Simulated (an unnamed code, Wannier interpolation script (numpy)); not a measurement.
# Strain and the Hall conductivities of CdSe, part 2 of 2

How sensitive is the Hall response of CdSe to the lattice?

unnamed code; PBE, plane waves, spinors with spin–orbit coupling; Wannier interpolation.

So far. Step 5 (SCF on spinors, the unnamed code): The run, held to time reversal, converged; its Fermi energy lies at 7.45 eV on this program's zero. Step 6 (The Wannier set): The run wrote the overlaps, projections and energies for the next step.

## Step 8: SCF on spinors, the unnamed code

Level of this step: PBE plane-wave DFT on spinors with spin-orbit coupling, PAW potentials (unnamed code).

The cell is changed (axial strain +0.040, counted from the unstrained cell), and the chain is run anew.

The cell differs from the one that the last finished run ended in (a 4.441 → 4.389 Å, b 4.178 → 4.258 Å, c 4.441 → 4.389 Å, α 61.9 → 61.0°, β 56.1 → 58.0°, γ 61.9 → 61.0°).

input.yaml

```yaml
crystal:
  lattice:
    - [0.0, 3.19308205, 3.01064861]
    - [3.01064861, 0.0, 3.01064861]
    - [3.01064861, 3.19308205, 0.0]
  atoms:
    - { symbol: Cd, position: [0.0, 0.0, 0.0] }
    - { symbol: Se, position: [0.75, 0.75, 0.75] }
kpoints:
  mp_grid: { grid: [6, 6, 6] }
  band_path:
    path:
      - [0.0, 0.0, 0.0]
      - [0.5, 0.5, 0.0]
      - [0.75, 0.5, 0.25]
      - [0.5, 0.0, 0.0]
      - [0.0, 0.0, 0.0]
      - [0.5, 0.0, 0.5]
    npoints: 15
scf:
  occupations: { method: fermi_dirac, width: 0.05 }
  n_extra_bands: 4
  max_iter: 120
hamiltonian:
  xc: pbe
magnetization:
  noncollinear: true
  spin_orbit: true
output:
  write_bands: true
  eigenvalues: true
checkpoint:
  write: ck
```

Started as:

```sh
dft run input.yaml --threads 4 --pin off --max-ram 9216MiB --backend cpu --events-out ev --progress --plain --runs-dir out
```

Numbers of over 12 decimals in the logs are rounded to 6 here.

The program printed:

```text
[...]
Crystal: 2 atoms, lattice volume = 57.884 Å³
Basis set: ecut = 420 eV, 1131 PW (Γ)
Bands: 40, of which v1, the nominal top of the filled ones, is band 36 counted from 1 (35 counted from 0)
Symmetry: 8 space group operations + 8 with time reversal
[...]
k-points: 30 of 216 (time reversal used)
Projection manifold: j_resolved (fully-relativistic pseudo-atomic orbitals)
[...]
--- Band table (eV; the first three rows and the last of 30) ---
  k-point 0: bands = [... 32 lower, 7.1508, 7.1508, 7.2558, 7.2558, 7.6108, 7.6108, 12.7532, 12.7532]
  k-point 1: bands = [... 32 lower, 6.7259, 6.7342, 7.0086, 7.0291, 8.9199, 8.9234, 12.6330, 12.7339]
  k-point 2: bands = [... 32 lower, 6.3565, 6.3581, 6.6795, 6.6976, 9.4199, 9.4215, 13.2115, 13.2870]
  k-point 29: bands = [... 32 lower, 5.4106, 5.4106, 5.5503, 5.5503, 10.4016, 10.4016, 11.1258, 11.1258]
[key lines of the parts left out:]
SCF converged after 7 iterations
Magnetization: |M| = 0.0000 μB,  M = (+0.0000, +0.0000, +0.0000) μB
Free energy (F): -13727.632409 eV
Fermi energy:    7.438013 eV
```

It took 5.1 s on 4 threads of Intel Xeon Platinum 8488C (Sapphire Rapids), shared host; peak memory 0.64 GiB.

Numbers from this step:

```yaml
fermi_energy: 7.438 eV
gap_the_smaller_of_mesh_and_path: 0.355 eV
```

The run, held to time reversal, converged; its Fermi energy lies at 7.44 eV on this program's zero.

## Step 9: The Wannier set

The Wannier step is made anew for this run.

Trial orbitals: Cd 5s, Cd 4d, Se 4s and Se 4p (20 spinor functions). The windows are counted from the Fermi energy of the run before: outer to 10.0 eV above it, frozen to -0.2 eV.

input.yaml, the sections that differ from step 8:

```yaml
kpoints:
  mp_grid: { grid: [6, 6, 6] }
checkpoint:
  read: ck
output:
  wannier:
    kmesh: [4, 4, 4]
    projections:
      - { species: Cd, l: s, shell: 5 }
      - { species: Cd, l: d, shell: 4 }
      - { species: Se, l: s, shell: 4 }
      - { species: Se, l: p, shell: 4 }
    seedname: w
    disentanglement: { window: [-5.5, 17.43], frozen_window: [-5.5, 7.26] }
# crystal, scf, hamiltonian, magnetization: as in step 8
```

The program printed:

```text
[...]
Crystal: 2 atoms, lattice volume = 57.884 Å³
Basis set: ecut = 420 eV, 1131 PW (Γ)
Bands: 40, of which v1, the nominal top of the filled ones, is band 36 counted from 1 (35 counted from 0)
Symmetry: 8 space group operations + 8 with time reversal
[...]
k-points: 30 of 216 (time reversal used)
Projection manifold: j_resolved (fully-relativistic pseudo-atomic orbitals)
[...]
--- Band table (eV; the first three rows and the last of 30) ---
  k-point 0: bands = [... 32 lower, 7.1507, 7.1507, 7.2558, 7.2558, 7.6107, 7.6107, 12.7532, 12.7532]
  k-point 1: bands = [... 32 lower, 6.7258, 6.7341, 7.0085, 7.0291, 8.9198, 8.9234, 12.6330, 12.7339]
  k-point 2: bands = [... 32 lower, 6.3564, 6.3581, 6.6794, 6.6975, 9.4199, 9.4215, 13.2115, 13.2870]
  k-point 29: bands = [... 32 lower, 5.4105, 5.4105, 5.5503, 5.5503, 10.4017, 10.4017, 11.1258, 11.1258]
[key lines of the parts left out:]
SCF converged after 2 iterations
Magnetization: |M| = 0.0000 μB,  M = (+0.0000, +0.0000, +0.0000) μB
Free energy (F): -13727.632409 eV
Fermi energy:    7.437963 eV
```

Wall time 5.8 s (4 threads); peak memory 0.62 GiB; 18 s of CPU time.

The run wrote the overlaps, projections and energies for the next step.

## Step 10: Berry-phase sums

The script again builds its own model from the overlaps and sums it.

berry.in

```
seed = w
model = projections
fermi_energy = 7.43330
temperature = 300
threads = 4
meshes = 28 28 28  60 60 60  88 88 88
reduce_mesh = true
outer_window = -5.5 17.39
frozen_window = -5.5 7.51
subspace_iterations = 15
spread_steps = 150
start = atomic
broadening = 0.1
plane = -0.5 -0.0 -0.5  1 0 0  0 0 1
plane_points = 61
bands_file = bands.tsv
path = 0 0 0  0.5 0.5 0  0.75 0.5 0.25  0.5 0 0  0 0 0  0.5 0 0.5
check_window = 0.48
```

Started as:

```sh
python berry.py berry.in
```

The program printed:

```text
Wannier interpolation of Berry-phase quantities

 bands 50, functions 20, k-points 64 (4 4 4), neighbours 10
 states in the outer window: 26 to 30; frozen: 18 to 18
 subspace: Omega_I = 19.8838 A^2 after 15 iterations; least singular value of the projections 5.29e-01; spread descent 13 steps; share on the trial orbitals 0.9921
 total spread 24.9530 A^2
   n      centre (A)                     spread (A^2)
   1    0.0000    0.0000    0.0000     2.4120
   2    0.0000    0.0000    0.0000     2.4120
   3    0.0000    0.0000    0.0000     0.5671
   4    0.0000    0.0000    0.0000     0.5671
   5    0.0000    0.0000    0.0000     0.5806
   6    0.0000    0.0000    0.0000     0.5806
[...]
sums are averaged over 16 operations of the point group (8 with time reversal)

 bands on the path within 0.48 eV of the Fermi level: miss against the run's own, r.m.s. 107.0 meV, largest 286 meV (89 levels)
 model ready after 1 s

 anomalous Hall conductivity at the Fermi level (S/cm)
   mesh            T = 0: yz          zx          xy    |  T: yz          zx          xy       seconds   points summed
   28   28   28          0.0         0.0         0.0  |         0.0         0.0         0.0       4.7     21952
   60   60   60          0.0         0.0         0.0  |         0.0         0.0         0.0       3.8     18432
   88   88   88          0.0         0.0         0.0  |         0.0         0.0         0.0      11.3     53376
 mesh 28 28 28: spin Hall z:xy x:yz y:zx     -11.1     -11.3     -10.5; orbital    -104.2    -179.6    -146.3; Nernst   0.000   0.000   0.000
 mesh 60 60 60: spin Hall z:xy x:yz y:zx     -11.2     -11.3     -10.5; orbital    -104.2    -179.6    -146.3; Nernst   0.000   0.000   0.000
 mesh 88 88 88: spin Hall z:xy x:yz y:zx     -11.2     -11.3     -10.5; orbital    -104.2    -179.6    -146.3; Nernst   0.000   0.000   0.000
 largest part removed by the averaging on the shifted mesh 28 28 28 (noise of model and mesh): ahc 0, shc 0, ohc 0

 at the Fermi level, T = 300 K: states below 18.000, density of states 0.000 /eV a cell
[...]
plasma energies xx yy zz (eV):    0.005    0.004    0.005
[...]
spin Hall conductivity ((hbar/e) S/cm); rows current, columns field
   x         0.0        0.0        0.0
             0.0        0.0      -11.3
             0.0       11.2        0.0
   y         0.0        0.0       10.5
             0.0        0.0        0.0
           -10.5        0.0        0.0
   z         0.0      -11.2        0.0
            11.3        0.0        0.0
             0.0        0.0        0.0
 orbital (atom-centred) Hall conductivity ((hbar/e) S/cm); rows current, columns field
   x         0.0        0.0        0.0
             0.0        0.0     -179.6
             0.0      104.2        0.0
   y         0.0        0.0      146.3
             0.0        0.0        0.0
          -146.3        0.0        0.0
   z         0.0     -104.2        0.0
           179.6        0.0        0.0
             0.0        0.0        0.0
[...]
curvature map on 61 x 61 points: largest |Omega| x y z (A^2)        2.7        0.0        2.7

 done after 22 s
```

The job ended after 23 s (4 threads; peak memory 0.18 GiB).

The model misses the run's bands near the Fermi energy by more than 50 meV r.m.s. or 400 meV, so its sums are not taken as properties.

Numbers from this step:

| Property | Result |
| --- | --- |
| least singular value of the projections | 0.5294 |
| miss along the path near the Fermi energy, r.m.s. | 0.1070 eV |
| miss along the path near the Fermi energy, largest | 0.2862 eV |

## Step 11: Outcome

```yaml
comparison: none obtained
```

**Reading.** Fewer than two runs gave values that stand (unstrained: the model missed its limits, axial strain +0.080: the model missed its limits and axial strain +0.040: the model missed its limits), so the series gives no comparison.

[Logs and program files are shortened in this print: banners, set-up blocks, solver, clock and traceback lines can be left out without a mark of their own.]

[Logs are printed without paths, hosts, clocks, repeated set-up lines and the standing remarks that a program may print on its own settings, such as how far it seeks lower states.]

[Hosts, paths, dates, database ids (printed as entryN), source tags and the programs' standing remarks are cut or masked in the printed files.]

[Where a cell is said to come from a database of computed structures, the database is the Materials Project.]

[Lattice constants of own cells that a recipe calls measured were typed without a cited source.]
